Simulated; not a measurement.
# BaTiO3: what the settings do to the optical spectrum

Settings are changed, step by step, from a base run on BaTiO3. The cell comes from an older database entry, whose edges can differ from later determinations, mostly by under a per cent.

Method: DFT, PBE, plane-wave PAW, default files, scalar-relativistic, independent-particle optical response without local fields.

The database entry behind the starting cell differs from later determinations by our own check (c/a about 0.6 % short), so it need not match the best structure at ambient conditions.

**1. Starting point**

The structure is tetragonal, space group P4mm (No. 99). The conventional cell has a = 4.000 Å, b = 4.000 Å, c = 4.018 Å, α = 90.00°, β = 90.00°, γ = 90.00°. Ba has 12 O at 2.79 to 2.88 Å nearest. Nearest to Ti lie 6 O at 1.89 to 2.13 Å. Nearest to O lie 2 Ti at 2.00 Å and 4 Ba at 2.79 to 2.88 Å. Nearest to O lie 2 Ti at 1.89 to 2.13 Å and 4 Ba at 2.83 Å. Farther neighbours and most contacts between anions are not listed.

Coordinates:

```cif
data_structure
_symmetry_space_group_name_H-M 'P 1'
_symmetry_Int_Tables_number 1
_cell_length_a 3.9998
_cell_length_b 3.9998
_cell_length_c 4.0180
_cell_angle_alpha 90.000
_cell_angle_beta 90.000
_cell_angle_gamma 90.000
_cell_volume 64.28
loop_
_atom_site_label
_atom_site_type_symbol
_atom_site_fract_x
_atom_site_fract_y
_atom_site_fract_z
_atom_site_occupancy
Ba1 Ba 0.00000 0.00000 0.00000 1
Ti2 Ti 0.50000 0.50000 0.49000 1
O3 O 0.00000 0.50000 0.51700 1
O4 O 0.50000 0.00000 0.51700 1
O5 O 0.50000 0.50000 0.01900 1
```

**2. Spectrum**

With the density converged, the vertical transitions are summed over the zone.

The input, input.yaml:

```yaml
crystal:
  lattice:
    - [3.9998, 0.0, 0.0]
    - [0.0, 3.9998, 0.0]
    - [0.0, 0.0, 4.018]
  atoms:
    - { symbol: Ba, position: [0.0, 0.0, 0.0] }
    - { symbol: Ti, position: [0.5, 0.5, 0.49] }
    - { symbol: O, position: [0.0, 0.5, 0.517] }
    - { symbol: O, position: [0.5, 0.0, 0.517] }
    - { symbol: O, position: [0.5, 0.5, 0.019] }
kpoints:
  mp_grid: { grid: [6, 6, 6] }
scf:
  occupations: { method: fixed }
hamiltonian:
  xc: pbe
  pseudopotentials: { kind: paw }
output:
  optics:
    e_range: [0, 20]
    de: 0.05
    sigma: 0.15
    nscf_kmesh: { grid: [6, 6, 6] }
    bands: { spectra_wanted_up_to: 20 }
```

On the command line:

```
$ dft run input.yaml --threads 4 --pin off --max-ram 8192MiB --backend cpu --events-out ev --progress --plain --runs-dir out
```

Numbers of over 12 decimals in the logs are rounded to 6 here.

Output:

```text
[...]
Crystal: 5 atoms, lattice volume = 64.282 Å³
Basis set: ecut = 420 eV, 1237 PW (Γ)
Bands: 25, of which v1, the nominal top of the filled ones, is band 20 counted from 1 (19 counted from 0)
[...]
Space group: P4mm (ITA 99), of the structure as read, at distance tolerance 4.0e-5 Å
k-points: 40 of 216 (time reversal used)
[...]
preconditioner: auto → Resta (q_TF=auto, 2.521 Å⁻¹)  ε∞=5.9  [insulator: Δε(μ)=1.818 eV  Ē_g=11.893 eV  n_scr=18 (ndim 8)  ℏωp=26.2 eV  f_vac=0.000  ε∞_Penn≈5.9]
[...]
SCF 1 converged in 10 iterations: F = -10159.578205 eV  dr2 = 1.72e-12
[...]
SCF converged after 10 iterations
Free energy (F): -10159.578205 eV
[...]
Fermi energy:    10.302115 eV
[...]
(head of the table of spectra)
# eps_inf(xx yy zz) = 6.685433 6.685433 6.465782
# eps_inf_bands = all
# eps_inf_summed_bands(xx yy zz) = 6.605685 6.605685 6.386090
# eps_inf_completed(xx yy zz) = 6.685433 6.685433 6.465782
# k_sum = mesh_cells
# eps2_relative_error = 0.0009
# eps_inf_relative_error = 0.0039
# f_sum_n_eff(xx yy zz) = 26.466283 26.466283 26.472164 of n_electrons = 40.000000
# f_sum_n_eff_momentum_only(xx yy zz) = 23.083020 23.083020 23.056071
# n_bands = 56
# n_bands_set_by = photon_energy
# valid_up_to_ev = 26.765883
# evaluated_top_ev = 88.150000
# all_electron_strengths = true
# band_completion = completed
# lanczos_steps = 7
# wanted_up_to_ev = 20.000000
# change_inside_cells = 0.0012 (estimated)
```

Elapsed: 19 s, on 4 threads of Intel Xeon Platinum 8559C (Emerald Rapids), shared host; peak memory 1.3 GiB; 73 s of CPU time.

This step gave:

- electronic dielectric constant ε∞, mean over x, y and z (by symmetry where fewer were run): 6.612
- absorption onset, first axis (α over 10⁴ cm⁻¹, or the direct gap if that lies higher): 2.092 eV
- main peak of Im epsilon, first axis: 4.147 eV
- centre of weight of the strongest loss peak in the window: 13.37 eV
- photocurrent from vertical transitions in a film 500 nm thick on a perfect mirror (two passes), AM1.5G, no front reflection, all carriers collected: 12.17 mA/cm²
- least direct gap on the mesh: 2.088 eV
- bands summed: 56
- spectra valid up to: 26.77 eV
- program's estimate of the k-sum error in Im epsilon: 0.09 %
- electrons in the f-sum: 26.47

Im ε against photon energy; read off at these points:

```tsv
photon energy (eV)	E ∥ x or y	E ∥ z
1.50	0	0
2.00	0.0905	8.5e-4
2.50	2.17	0.748
3.00	4.05	2.72
3.50	6.14	5.68
4.00	9.02	9.05
4.15	9.58	10.1
4.50	6.52	7.68
5.00	3.83	4.53
5.50	2.85	3.31
6.00	2.74	2.92
6.50	3.76	4.14
7.00	4.64	4.85
7.50	3.96	4.07
8.00	3.75	4.03
8.50	4.94	5.26
8.75	5.25	5.31
8.85	5.31	5.26
9.00	5.04	5.14
9.50	3.99	4.34
10.00	4.64	4.45
10.50	4.45	4.23
11.00	3.55	3.56
11.50	2.84	2.83
12.00	2.64	2.72
12.50	1.40	1.40
13.00	1.16	1.16
13.50	1.03	1.01
14.00	0.803	0.821
14.50	0.407	0.372
15.00	0.494	0.473
15.50	1.32	1.32
16.00	1.18	1.14
16.50	1.35	1.30
17.00	2.12	2.05
17.50	2.83	2.77
18.00	3.93	4.05
18.50	4.62	4.61
19.00	5.04	4.92
19.50	3.01	3.01
20.00	2.22	2.16
```

The most distinct maxima of the Im ε (E ∥ x or y) lie at 4.15, 6.95, 8.85 and 19.00 eV, the highest at 4.15 eV. 

**3. Spin-orbit coupling**

Does spin-orbit coupling matter here? It needs spinor wave functions, so it costs several times more.

This step: DFT, PBE, plane-wave PAW, default files, with spin-orbit coupling, independent-particle optical response without local fields.

Changes to input.yaml since step 2:

```diff
@@ -17,3 +17,6 @@
   xc: pbe
-  pseudopotentials: { kind: paw }
+  pseudopotentials: { kind: paw_fr }
+magnetization:
+  noncollinear: true
+  spin_orbit: true
 output:
```

Output:

```text
[...]
Crystal: 5 atoms, lattice volume = 64.282 Å³
Basis set: ecut = 420 eV, 1237 PW (Γ)
Bands: 50, of which v1, the nominal top of the filled ones, is band 40 counted from 1 (39 counted from 0)
[...]
k-points: 40 of 216 (time reversal used)
[...]
SCF 1 converged in 13 iterations: F = -10164.412738 eV  dr2 = 7.79e-13
[...]
SCF converged after 13 iterations
Magnetization: |M| = 0.0000 μB,  M = (+0.0000, +0.0000, +0.0000) μB
[...]
Free energy (F): -10164.412738 eV
[...]
Fermi energy:    10.301330 eV
[...]
(head of the table of spectra)
# eps_inf(xx yy zz) = 6.686342 6.686342 6.466487
# eps_inf_bands = all
# eps_inf_summed_bands(xx yy zz) = 6.604762 6.604762 6.384824
# eps_inf_completed(xx yy zz) = 6.686342 6.686342 6.466487
# k_sum = mesh_cells
# eps2_relative_error = 0.0008
# eps_inf_relative_error = 0.0039
# f_sum_n_eff(xx yy zz) = 26.373863 26.373863 26.377152 of n_electrons = 40.000000
# f_sum_n_eff_momentum_only(xx yy zz) = 22.996611 22.996611 22.967227
# n_bands = 111
# n_bands_set_by = photon_energy
# valid_up_to_ev = 26.775751
# evaluated_top_ev = 88.150000
# all_electron_strengths = true
# band_completion = completed
# lanczos_steps = 7
# wanted_up_to_ev = 20.000000
# change_inside_cells = 0.0012 (estimated)
```

Run time: 2.8 min. Hardware: 4 threads; peak memory 3 GiB.

Read-outs, printed or worked out from the files:

- electronic dielectric constant ε∞, mean over x, y and z (by symmetry where fewer were run): 6.613
- absorption onset, first axis (α over 10⁴ cm⁻¹, or the direct gap if that lies higher): 2.082 eV
- main peak of Im epsilon, first axis: 4.157 eV
- centre of weight of the strongest loss peak in the window: 13.26 eV
- photocurrent from vertical transitions in a film 500 nm thick on a perfect mirror (two passes), AM1.5G, no front reflection, all carriers collected: 12.76 mA/cm²
- least direct gap on the mesh: 2.041 eV
- bands summed: 111
- spectra valid up to: 26.78 eV
- program's estimate of the k-sum error in Im epsilon: 0.08 %
- electrons in the f-sum: 26.37

The runs together, line E ∥ x or y. Im ε, E ∥ x or y against photon energy; read off at these points:

```tsv
photon energy (eV)	base run	spin-orbit coupling
1.50	0	0
2.00	0.0905	0.114
2.50	2.17	2.16
3.00	4.05	4.04
3.50	6.14	6.16
4.00	9.02	9.04
4.15	9.58	9.65
4.50	6.52	6.40
5.00	3.83	3.83
5.50	2.85	2.86
6.00	2.74	2.75
6.50	3.76	3.72
7.00	4.64	4.63
7.50	3.96	3.97
8.00	3.75	3.75
8.50	4.94	4.96
8.85	5.31	5.34
9.00	5.04	5.07
9.50	3.99	3.97
10.00	4.64	4.66
10.50	4.45	4.35
11.00	3.55	3.53
11.50	2.84	2.98
12.00	2.64	2.58
12.50	1.40	1.43
13.00	1.16	1.12
13.50	1.03	0.906
14.00	0.803	0.824
14.50	0.407	0.588
15.00	0.494	0.860
15.50	1.32	1.31
16.00	1.18	1.20
16.50	1.35	1.38
17.00	2.12	1.83
17.50	2.83	3.36
18.00	3.93	3.90
18.50	4.62	3.92
19.00	5.04	3.07
19.50	3.01	3.37
20.00	2.22	2.86
```

ε∞ stays at 6.61, the least direct gap goes from 2.09 to 2.04 eV, the onset goes from 2.09 to 2.08 eV and the main peak goes from 4.15 to 4.16 eV, at 8.6 times the base run's time.

**4. What came out**

```json
{"electronic dielectric constant ε∞, mean over x, y and z (by symmetry where fewer were run) (independent particles)": "6.61", "absorption onset, first axis (α over 10⁴ cm⁻¹, or the direct gap if that lies higher)": "2.09 eV", "main peak of Im epsilon, first axis": "4.15 eV", "centre of weight of the strongest loss peak in the window, first axis": "13.4 eV", "photocurrent from vertical transitions in a film 500 nm thick on a perfect mirror (two passes), AM1.5G, no front reflection, all carriers collected": "12.2 mA/cm²"}
```

What this shows: ε∞ changes by under 1 % in “spin-orbit coupling”. Absorption passes 10⁴ cm⁻¹ from the direct gap on, 2.09 eV, inside the visible range. Excitons and phonon-assisted transitions are missing, and so are local fields; PBE gaps are as a rule too small, which pulls the onset down and ε∞ up. In the base run ε includes the program's bounded estimate of what the bands above those summed add. Spin-orbit coupling is left out of the base run although heavy atoms are present.

[Logs are printed without paths, hosts, clocks, repeated set-up lines and the standing remarks that a program may print on its own settings, such as how far it seeks lower states.]

[Hosts, paths, dates, database ids (printed as entryN), source tags and the programs' standing remarks are cut or masked in the printed files.]
